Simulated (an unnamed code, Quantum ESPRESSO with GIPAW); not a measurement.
**Shieldings and field gradients in AlN**

The task is to compute the NMR parameters of AlN site by site.

Calculated with Quantum ESPRESSO with GIPAW 8.0dev (patched build); DFT, PBEsol, plane-wave PAW (pslibrary 1.0.0 recipes), scalar-relativistic, GIPAW; a patched development version of the program.

### Step 1. The structure

Symmetry: P6_3/mmc, No. 194, hexagonal system. The conventional cell has a = 3.312 Å, b = 3.312 Å, c = 4.188 Å, α = 90.00°, β = 90.00°, γ = 120.00°. Nearest to Al lie 5 N at 1.91 to 2.09 Å. N has 5 Al at 1.91 to 2.09 Å nearest. Farther neighbours and most contacts between anions are not listed.

Structure file:

```cif
data_structure
_symmetry_space_group_name_H-M 'P6_3/mmc'
_symmetry_Int_Tables_number 194
_cell_length_a 3.3121
_cell_length_b 3.3121
_cell_length_c 4.1876
_cell_angle_alpha 90.000
_cell_angle_beta 90.000
_cell_angle_gamma 120.000
_cell_volume 39.78
loop_
_atom_site_label
_atom_site_type_symbol
_atom_site_symmetry_multiplicity
_atom_site_Wyckoff_symbol
_atom_site_fract_x
_atom_site_fract_y
_atom_site_fract_z
_atom_site_occupancy
Al1 Al 2 d 0.66667 0.33333 0.25000 1
N1 N 2 c 0.66667 0.33333 0.75000 1
```

The cell is a computed entry of the Materials Project; it need not be the form that is stable at ambient conditions.

A relaxation of the atoms beforehand (unnamed code) moved none by more than 0.003 Å.

### Step 2. Ground state

GIPAW is a response on top of the ground state, so the wavefunctions come first. Their errors pass straight into the induced current, hence the tight threshold. No empty states are asked for: the response is solved without them. The mesh has a spacing of 0.28 Å⁻¹ at most. The PAW files were made with ld1.x from the pslibrary 1.0.0 recipes, with GIPAW reconstruction switched on.

Contents of scf.in:

```
&control
  calculation = 'scf'
  prefix = 'x'
  outdir = './tmp/'
  pseudo_dir = './'
/
&system
  ibrav = 0
  nat = 4
  ntyp = 2
  ecutwfc = 55
  ecutrho = 340
  nbnd = 8
/
&electrons
  conv_thr = 1.0d-10
  mixing_beta = 0.7
  electron_maxstep = 100
/
ATOMIC_SPECIES
  Al 26.982 Al.pbesol-n-kjpaw_psl.1.0.0-gipaw.UPF
  N 14.007 N.pbesol-n-kjpaw_psl.1.0.0-gipaw.UPF
CELL_PARAMETERS angstrom
  3.31211574 0.00000000 0.00000000
  -1.65605787 2.86837637 0.00000000
  0.00000000 0.00000000 4.18756300
ATOMIC_POSITIONS crystal
  Al 0.66666667 0.33333333 0.25000000
  Al 0.33333333 0.66666667 0.75000000
  N 0.66666667 0.33333333 0.75000000
  N 0.33333333 0.66666667 0.25000000
K_POINTS automatic
  8 8 6 0 0 0
```

Launch:

```sh
> mpirun -np 2 pw.x -nk 2 -in scf.in > scf.out
```

Log:

```text
[...]
as large as its charge; the limit is 4.5
     Functions over the limit replaced by smooth ones with the moment of the charge, as mend_augmentation asks: 2
     This moves results (see INPUT_PW). Waves and levels in the save fit builds from 8.0dev_s219 on
     using ibrav=0 with symmetry is DISCOURAGED, use correct ibrav instead

     bravais-lattice index     =            0
     lattice parameter (alat)  =       6.2590  a.u.
     unit-cell volume          =     268.4724 (a.u.)^3
     number of atoms/cell      =            4
     number of atomic types    =            2
     number of electrons       =        16.00
     number of Kohn-Sham states=            8
     kinetic-energy cutoff     =      55.0000  Ry
     charge density cutoff     =     340.0000  Ry
     scf convergence threshold =      1.0E-10
     mixing beta               =       0.7000
     number of iterations used =            8  plain     mixing
     Exchange-correlation= SLA-PW-PSX-PSC
                           (   1   4  10   8   0   0   0)
[...]
Al                3.00    26.98200     Al( 1.00)
     N                 5.00    14.00700     N ( 1.00)

     24 Sym. Ops., with inversion, found (12 have fractional translation)
[...]
number of k points=    40
[...]
Dense  grid:    28475 G-vectors     FFT dimensions: (  40,  40,  48)

     Smooth grid:    14803 G-vectors     FFT dimensions: (  30,  30,  40)

     Check: negative core charge=   -0.000002

     Initial potential from superposition of free atoms

     starting charge      15.9956, renormalised to      16.0000
     Starting wfcs are   16 randomized atomic wfcs

     Self-consistent Calculation

     iteration #  1     ecut=    55.00 Ry     beta= 0.70
     Davidson diagonalization with overlap
     ethr =  1.00E-02,  avg # of iterations =  2.0

     total energy              =    -132.55498425 Ry
     estimated scf accuracy    <       1.08850139 Ry

     iteration #  2     ecut=    55.00 Ry     beta= 0.70
     Davidson diagonalization with overlap
     ethr =  6.80E-03,  avg # of iterations =  2.2

     total energy              =    -132.93295489 Ry
     estimated scf accuracy    <       0.68673011 Ry

     iteration #  3     ecut=    55.00 Ry     beta= 0.70
     Davidson diagonalization with overlap
     ethr =  4.29E-03,  avg # of iterations =  2.0

     total energy              =    -133.02527433 Ry
     estimated scf accuracy    <       0.01440841 Ry

[...]
total energy              =    -133.03682152 Ry
[...]
iteration # 16     ecut=    55.00 Ry     beta= 0.70
     Davidson diagonalization with overlap
     ethr =  7.02E-13,  avg # of iterations =  2.0

     total energy              =    -133.03682152 Ry
     estimated scf accuracy    <          3.4E-10 Ry

     iteration # 17     ecut=    55.00 Ry     beta= 0.70
     Davidson diagonalization with overlap
     ethr =  7.02E-13,  avg # of iterations =  2.8

     End of self-consistent calculation
     [one-electron energies left out]

!    total energy              =    -133.03682152 Ry
     total all-electron energy =     -1188.020506 Ry
     estimated scf accuracy    <          1.6E-11 Ry

     The total energy is the sum of the following terms:
     one-electron contribution =      -0.16642868 Ry
     hartree contribution      =      11.12914570 Ry
     xc contribution           =     -17.01502707 Ry
     ewald contribution        =     -44.35898088 Ry
     one-center paw contrib.   =     -82.62553059 Ry

     convergence has been achieved in  17 iterations
[...]
JOB DONE.
```

It converged in 17 cycles to an estimated accuracy of 2e-11 Ry, on 40 irreducible k-points.

### Step 3. GIPAW: job nmr

A uniform field breaks periodicity, so gipaw.x applies it as a wave of small q and takes the limit. It solves for the first-order states, builds the induced current and gets the field at each nucleus by Biot–Savart; the PAW spheres add what the smooth waves miss near the nuclei. pawproj makes the reconstruction use the PAW data sets' own projectors.

Contents of nmr.in:

```
&inputgipaw
  job = 'nmr'
  prefix = 'x'
  tmp_dir = './tmp/'
  restart_mode = 'from_scratch'
  verbosity = 'low'
  q_gipaw = 0.01
  spline_ps = .true.
  conv_threshold = 1.0d-14
  use_nmr_macroscopic_shape = .true.
  pawproj(1) = .true.
  pawproj(2) = .true.
/
```

Launch:

```sh
> mpirun -np 2 gipaw.x -nk 2 -in nmr.in > nmr.out
```

Log:

```text
[banner, memory and clock lines left out]
[a note of our patched build left out]

     Parallelizing q-star over 1 images

     IMPORTANT: XC functional enforced from input :
     Exchange-correlation= PBESOL
                           (   1   4  10   8   0   0   0)
     Any further DFT definition will be discarded
     Please, verify this is what you really want

     In N.pbesol-n-kjpaw_psl.1.0.0-gipaw.UPF the largest augmentation function (projectors 1 and 4, L = 1) is 9.4 times
     as large as its charge; the limit is 4.5
     Functions over the limit replaced by smooth ones with the moment of the charge, as in the saved run: 2

     Check: negative core charge=   -0.000002
[...]
WARNING: some symmetry operations do not permute x, y and z, so the susceptibility and the shape term are
     wrong: all shieldings move alike (in wurtzite BN nosym gave 13 and 6 ppm more at 3 and 6 points an axis).
     Run pw.x with nosym, and raise the mesh until the susceptibility stays

     alpha_pv=     33.5634 eV

     spline_ps is .false., expect some extrapolation errors

     q-space interpolation up to    66.00 Rydberg

     GIPAW job: nmr
     NMR macroscopic correction: yes
             0.6667          0.0000          0.0000
             0.0000          0.6667          0.0000
             0.0000          0.0000          0.6667
[...]
Computing the magnetic susceptibility     isolve=0    ethr=  0.1000E-13
     Starting from scratch
     k-point #    1 of    20      pool #  1
[...]
End of magnetic susceptibility calculation

     f-sum rule (1st term):
           -15.7157         -0.0000          0.0000
            -0.0000        -15.7157          0.0000
            -0.0000          0.0000        -15.7047

     f-sum rule (2nd term):
            -0.2297         -0.0000          0.0000
            -0.0000         -0.2297          0.0000
             0.0000          0.0000         -0.2420

     f-sum rule (should be   -15.9443):
           -15.9454         -0.0000          0.0000
            -0.0000        -15.9454          0.0000
            -0.0000          0.0000        -15.9467

[... susceptibilities left out ...]
     Contributions to the NMR chemical shifts: -------------------------------

     Macroscopic shape contribution in ppm:                    6.71
             8.4867         -0.0000          0.0000
            -0.0000          8.4867          0.0000
            -0.0000         -0.0000          3.1668

     Core contribution in ppm:

     Atom  1  Al  pos: (  0.500000  0.288675  0.316079)  core sigma:         765.91
     Atom  2  Al  pos: ( -0.000000  0.577350  0.948237)  core sigma:         765.91
     Atom  3  N   pos: (  0.500000  0.288675  0.948237)  core sigma:         235.22
     Atom  4  N   pos: ( -0.000000  0.577350  0.316079)  core sigma:         235.22

     Bare contribution in ppm:

     Atom  1  Al  pos: (  0.500000  0.288675  0.316079)  bare sigma:         -19.60
[...]
Atom  2  Al  pos: ( -0.000000  0.577350  0.948237)  bare sigma:         -19.60
[...]
Atom  3  N   pos: (  0.500000  0.288675  0.948237)  bare sigma:          -4.39
[...]
Atom  4  N   pos: ( -0.000000  0.577350  0.316079)  bare sigma:          -4.39
[...]
Diamagnetic contribution in ppm:

     Atom  1  Al  pos: (  0.500000  0.288675  0.316079)  dia sigma:           2.30
[...]
Atom  2  Al  pos: ( -0.000000  0.577350  0.948237)  dia sigma:           2.30
[...]
Atom  3  N   pos: (  0.500000  0.288675  0.948237)  dia sigma:           6.78
[...]
Atom  4  N   pos: ( -0.000000  0.577350  0.316079)  dia sigma:           6.78
[...]
Paramagnetic contribution in ppm:

     Atom  1  Al  pos: (  0.500000  0.288675  0.316079)  para sigma:        -246.73
[...]
Atom  2  Al  pos: ( -0.000000  0.577350  0.948237)  para sigma:        -246.73
[...]
Atom  3  N   pos: (  0.500000  0.288675  0.948237)  para sigma:         -94.29
[...]
Atom  4  N   pos: ( -0.000000  0.577350  0.316079)  para sigma:         -94.29
[...]
Paramagnetic US occ-occ contribution in ppm:

     Atom  1  Al  pos: (  0.500000  0.288675  0.316079)  para_oo sigma:          -1.08
[...]
Atom  2  Al  pos: ( -0.000000  0.577350  0.948237)  para_oo sigma:          -1.08
[...]
Atom  3  N   pos: (  0.500000  0.288675  0.948237)  para_oo sigma:          -0.49
[...]
Atom  4  N   pos: ( -0.000000  0.577350  0.316079)  para_oo sigma:          -0.49
[...]
Paramagnetic US L_R Q_R contribution in ppm:

     Atom  1  Al  pos: (  0.500000  0.288675  0.316079)  para_lq sigma:           3.10
[...]
Atom  2  Al  pos: ( -0.000000  0.577350  0.948237)  para_lq sigma:           3.10
[...]
Atom  3  N   pos: (  0.500000  0.288675  0.948237)  para_lq sigma:         -52.07
[...]
Atom  4  N   pos: ( -0.000000  0.577350  0.316079)  para_lq sigma:         -52.07
[...]
Total NMR chemical shifts in ppm: ---------------------------------------
     (adopting the Simpson convention for anisotropy and asymmetry)-----------

     Atom  1  Al  pos: (  0.500000  0.288675  0.316079)  Total sigma:         510.62
           562.5148          0.0000         -0.0000
             0.0000        562.5148          0.0000
            -0.0000          0.0000        406.8192

     Al      1    anisotropy:   -155.70    eta:    0.0000
[...]
Atom  2  Al  pos: ( -0.000000  0.577350  0.948237)  Total sigma:         510.62
[... its tensor is left out ...]
     Atom  3  N   pos: (  0.500000  0.288675  0.948237)  Total sigma:          97.48
            97.4998         -0.0000          0.0000
            -0.0000         97.4998          0.0000
             0.0000          0.0000         97.4299

     N       3    anisotropy:     -0.07    eta:    0.0000
[...]
Atom  4  N   pos: ( -0.000000  0.577350  0.316079)  Total sigma:          97.48
[... its tensor is left out ...]
```

The f-sum rule is met to 0.0024 of 15.9 (0.02 %). Converged shieldings require that this miss be small, but a small miss does not prove them. gipaw.x warns that with these symmetry operations the susceptibility and the shape term are unreliable; the other terms are not touched. This build smooths some augmentation functions of the files as it reads them, which, it says, moves results; by how much was not measured here.

From the symmetric part of each tensor, with principal values σ11 ≤ σ22 ≤ σ33: σ_iso is their mean, the span is σ33 − σ11 and the skew 3(σ_iso − σ22)/span. (gipaw.x prints an anisotropy in another convention.)

| site | atom no. | atoms in cell | σ_iso (ppm) | span (ppm) | skew |
| --- | --- | --- | --- | --- | --- |
| Al | 1 | 2 | 503.9 | 150.4 | -1.00 |
| N | 3 | 2 | 90.8 | 5.3 | 1.00 |

The printed totals hold a macroscopic shape term of 6.7 ppm, which is taken off the shieldings here and below (some reference lines add a sphere's term back, as they say). It is the term of a spherical sample, from the valence susceptibility, a rough estimate, since the susceptibility converges slowly and lacks part of the PAW terms, above all in hexagonal and trigonal cells. Differences within the crystal don't depend on it, but shieldings of different compounds can't be compared to better than a few ppm without it.

An axis of order three or more runs through Al and N, so two principal values coincide and the skew is ±1. In this run the largest span is that of Al (site symmetry -6m2), with principal values 403.7, 554.0 and 554.0 ppm.

### Step 4. Electric field gradients

27Al and 14N have a quadrupole moment, which couples to the field gradient and broadens the lines. The gradient is a property of the ground-state density and needs no response; it is taken from a second code that counts the whole PAW charge. C_Q = eQV_zz/h, with Q = 0.1466 barn for 27Al, 0.02044 barn for 14N.

This step: DFT, PBEsol, plane-wave PAW, default files (PAW set soft_2), scalar-relativistic, field gradients (unnamed code), on the same atoms.

Contents of input.yaml:

```yaml
crystal:
  lattice:
    - [3.3121157418, 0.0, 0.0]
    - [-1.6560578709, 2.8683763727, 0.0]
    - [0.0, 0.0, 4.187563]
  atoms:
    - { symbol: Al, position: [0.6666666667, 0.3333333333, 0.25] }
    - { symbol: Al, position: [0.3333333333, 0.6666666667, 0.75] }
    - { symbol: "N", position: [0.6666666667, 0.3333333333, 0.75] }
    - { symbol: "N", position: [0.3333333333, 0.6666666667, 0.25] }
kpoints:
  mp_grid: { grid: [8, 8, 6] }
scf:
  occupations: { method: fixed }
hamiltonian:
  xc: pbesol
output:
  forces: false
  stress: false
  efg: { quadrupole_moments_barn: { Al: 0.1466, "N": 0.02044 } }
  write_density: true
  write_potential: true
  elf: true
  volumetric_format: npy
```

Launch:

```sh
> dft run input.yaml --threads 2 --pin off --max-ram 4096MiB --backend cpu --events-out ev --progress --plain --runs-dir out
```

Log:

```text
[... set-up, SCF cycles and energies left out ...]
--- PAW observables at the nuclei: V_zz in 10²¹ V/m², potentials from the cell's mean, atoms counted from 1 ---
  atom   1  Al V_zz =    +1.830774   η = 0.0000   by run symmetry: allowed   C_q = +6.4897 MHz
  atom   2  Al V_zz =    +1.830774   η = 0.0000   by run symmetry: allowed   C_q = +6.4897 MHz
  atom   3  N  V_zz =    -0.765933   η = 0.0000   by run symmetry: allowed   C_q = -0.3786 MHz
  atom   4  N  V_zz =    -0.765933   η = 0.0000   by run symmetry: allowed   C_q = -0.3786 MHz
--- Band table (eV; the first three rows and the last of 40) ---
  k-point 0: bands = ["-7.8539", "-4.1904", "1.9887", "5.6203", "5.6203", "7.2852", "7.2852", "8.9018", "12.0756", "13.2366", "17.0351", "17.0351"]
  k-point 1: bands = ["-7.6843", "-4.5908", "2.4857", "5.7210", "5.7210", "7.1658", "7.1658", "8.1663", "12.6828", "13.5376", "16.8532", "16.8532"]
  k-point 2: bands = ["-7.1897", "-5.4767", "3.6761", "6.0054", "6.0054", "6.7253", "6.8421", "6.8421", "13.7351", "14.2235", "16.7883", "16.7883"]
  k-point 39: bands = ["-5.1093", "-5.1093", "1.9518", "1.9518", "3.9537", "3.9537", "8.0058", "8.0058", "15.2717", "15.2717", "17.1828", "17.1828"]

[the lines on potentials at the nuclei are left out]
```

Run time: 0.88 s. Hardware: 2 threads; peak memory 0.3 GiB; 1.5 s of CPU time.

gipaw.x (job efg) gives them too; on PAW files it lacks the augmentation charge of neighbouring atoms. V_zz in 10²¹ V/m²:

```csv
site,unnamed code,gipaw.x,"η_Q, first","η_Q, second"
Al,1.831,1.795,0.00,0.00
N,-0.766,-0.705,0.00,0.00
```

Gradients over 0.05 agree within 8 %.

Among nuclei of half-integer spin the second-order effect is largest for 27Al on Al (spin 5/2, C_Q 6.49 MHz): at 9.4 T it moves the centre of gravity of the MAS line by -23 ppm from δ_iso, and by a quarter of that at twice the field, by δ_Q = −(3/40)(C_Q/ν0)²(1 + η²/3)[I(I+1) − 3/4]/[I²(2I−1)²] × 10⁶ ppm with ν0 = 104.4 MHz.

### Step 5. From shieldings to shifts

Covalently bonded atoms count as neighbours within 1.18 times the sum of their radii. Otherwise a cation's neighbours lie within 1.2 times its shortest bond (1.3 for large cations, each anion's radius taken off where they differ), and an anion's are the cations that count it.

```
site  atom no.  atoms in cell  surroundings     bonds (Å)  σ_iso (ppm)  C_Q (MHz)   η_Q
  Al         1              2          AlN5  1.91 to 2.09        503.9       6.49  0.00
   N         3              2  bound to Al5  1.91 to 2.09         90.8      -0.38  0.00
```

Simulated spectrum: 27Al fast MAS, 18.8 T (208.7 MHz), central transition to second order, lines broadened by 1 ppm; the axis counts ppm from the isotropic position of Al, as −Δσ; rigid lattice, with dipolar and J couplings and satellite transitions left out.

| offset (ppm) | intensity |
| --- | --- |
| 2.4 | 0.00 |
| 1.8 | 0.00 |
| 1.1 | 0.01 |
| 0.4 | 0.01 |
| -0.2 | 0.02 |
| -0.8 | 0.04 |
| -1.5 | 0.25 |
| -2.1 | 0.89 |
| -2.4 | 1.00 |
| -2.8 | 0.88 |
| -3.5 | 0.64 |
| -4.1 | 0.55 |
| -4.7 | 0.50 |
| -5.4 | 0.48 |
| -6.1 | 0.48 |
| -6.7 | 0.49 |
| -7.3 | 0.52 |
| -8.0 | 0.62 |
| -8.6 | 0.79 |
| -8.7 | 0.80 |
| -9.3 | 0.51 |
| -9.9 | 0.15 |
| -10.6 | 0.10 |
| -11.2 | 0.09 |
| -11.9 | 0.08 |
| -12.6 | 0.07 |
| -13.2 | 0.07 |
| -13.8 | 0.06 |
| -14.5 | 0.03 |
| -15.1 | 0.01 |
| -15.8 | 0.00 |
| -16.4 | 0.00 |
| -17.1 | 0.00 |
| -17.7 | 0.00 |
| -18.4 | 0.00 |
| -19.0 | 0.00 |

Most prominent maxima (ppm: height): -2.4: 1.00, -8.7: 0.80.

Simulated spectrum: 15N static powder, 9.4 T (40.6 MHz), lines broadened by 1 ppm; the axis counts ppm from the isotropic position of N, as −Δσ; rigid lattice, with dipolar and J couplings left out.

| offset (ppm) | intensity |
| --- | --- |
| 5.96 | 0.00 |
| 5.54 | 0.00 |
| 5.11 | 0.01 |
| 4.69 | 0.01 |
| 4.30 | 0.01 |
| 3.87 | 0.01 |
| 3.45 | 0.02 |
| 3.06 | 0.03 |
| 2.63 | 0.09 |
| 2.21 | 0.34 |
| 1.82 | 0.78 |
| 1.43 | 1.00 |
| 1.39 | 1.00 |
| 0.97 | 0.83 |
| 0.54 | 0.65 |
| 0.15 | 0.56 |
| -0.27 | 0.49 |
| -0.70 | 0.44 |
| -1.09 | 0.41 |
| -1.51 | 0.38 |
| -1.94 | 0.36 |
| -2.33 | 0.34 |
| -2.75 | 0.31 |
| -3.17 | 0.24 |
| -3.60 | 0.13 |
| -3.99 | 0.05 |
| -4.41 | 0.02 |
| -4.84 | 0.01 |
| -5.23 | 0.01 |
| -5.65 | 0.00 |
| -6.08 | 0.00 |
| -6.47 | 0.00 |
| -6.89 | 0.00 |
| -7.32 | 0.00 |
| -7.71 | 0.00 |

Most prominent maxima (ppm: height): 1.43: 1.00.

### Step 6. Result

Each row names what was changed: GIPAW's default projectors test the reconstruction; another cutoff tests the basis; another functional shows how far the paramagnetic term hangs on the exchange-correlation form.

Changes of σ_iso (ppm) against the run above (PBEsol, cutoffs 55 and 340 Ry, mesh 8×8×6).

```
                                      run  f-sum miss     Al     N
                   GIPAW's own projectors      0.0024   +0.2  +0.4
cutoffs 45 and 340 Ry (coarse on purpose)      8.0e-4   +0.0  -0.2
                                      LDA      0.0021  -10.9  -6.8
                                 Wu-Cohen      0.0023   -0.1  -0.6
```

The largest move is -10.9 ppm, on Al, from LDA.

### Step 7. What came out

```
27Al shielding without shape term : 503.9 ppm
27Al size of C_Q                  : 6.49 MHz
15N shielding without shape term  : 90.8 ppm
14N size of C_Q                   : 0.38 MHz
```

In words: 27Al has one site (AlN5), with isotropic shielding 503.9 ppm (shape term left out) and C_Q 6.49 MHz. A shift needs a reference, δ = σ_ref − σ, fixed on measured compounds; for 27Al of this kind at this level too few were at hand, or they scattered too widely about a line, so none is given. A finer mesh and a higher cutoff were not carried through on these files. The run with cutoffs 45 and 340 Ry is off by 0.0081 ppm on Al, and by 0.2 ppm at most. The largest change with the functional is 10.9 ppm in absolute shielding; part of that drops out once each functional has its own reference line. This build of gipaw.x prints that it is not audited and that its numbers are no references by themselves. It also reports spline_ps as false although the input sets it; why was not traced.

[Banner, clock, file and message-heading lines were taken out of the pw.x and gipaw.x logs.]

[Logs are printed without paths, hosts, clocks, repeated set-up lines and the standing remarks that a program may print on its own settings, such as how far it seeks lower states.]

[Hosts, paths, dates, database ids (printed as entryN), source tags and the programs' standing remarks are cut or masked in the printed files.]

[Where no reference line passes its bar on scatter, no shift is given, so a measured shift of this compound may stand uncompared.]
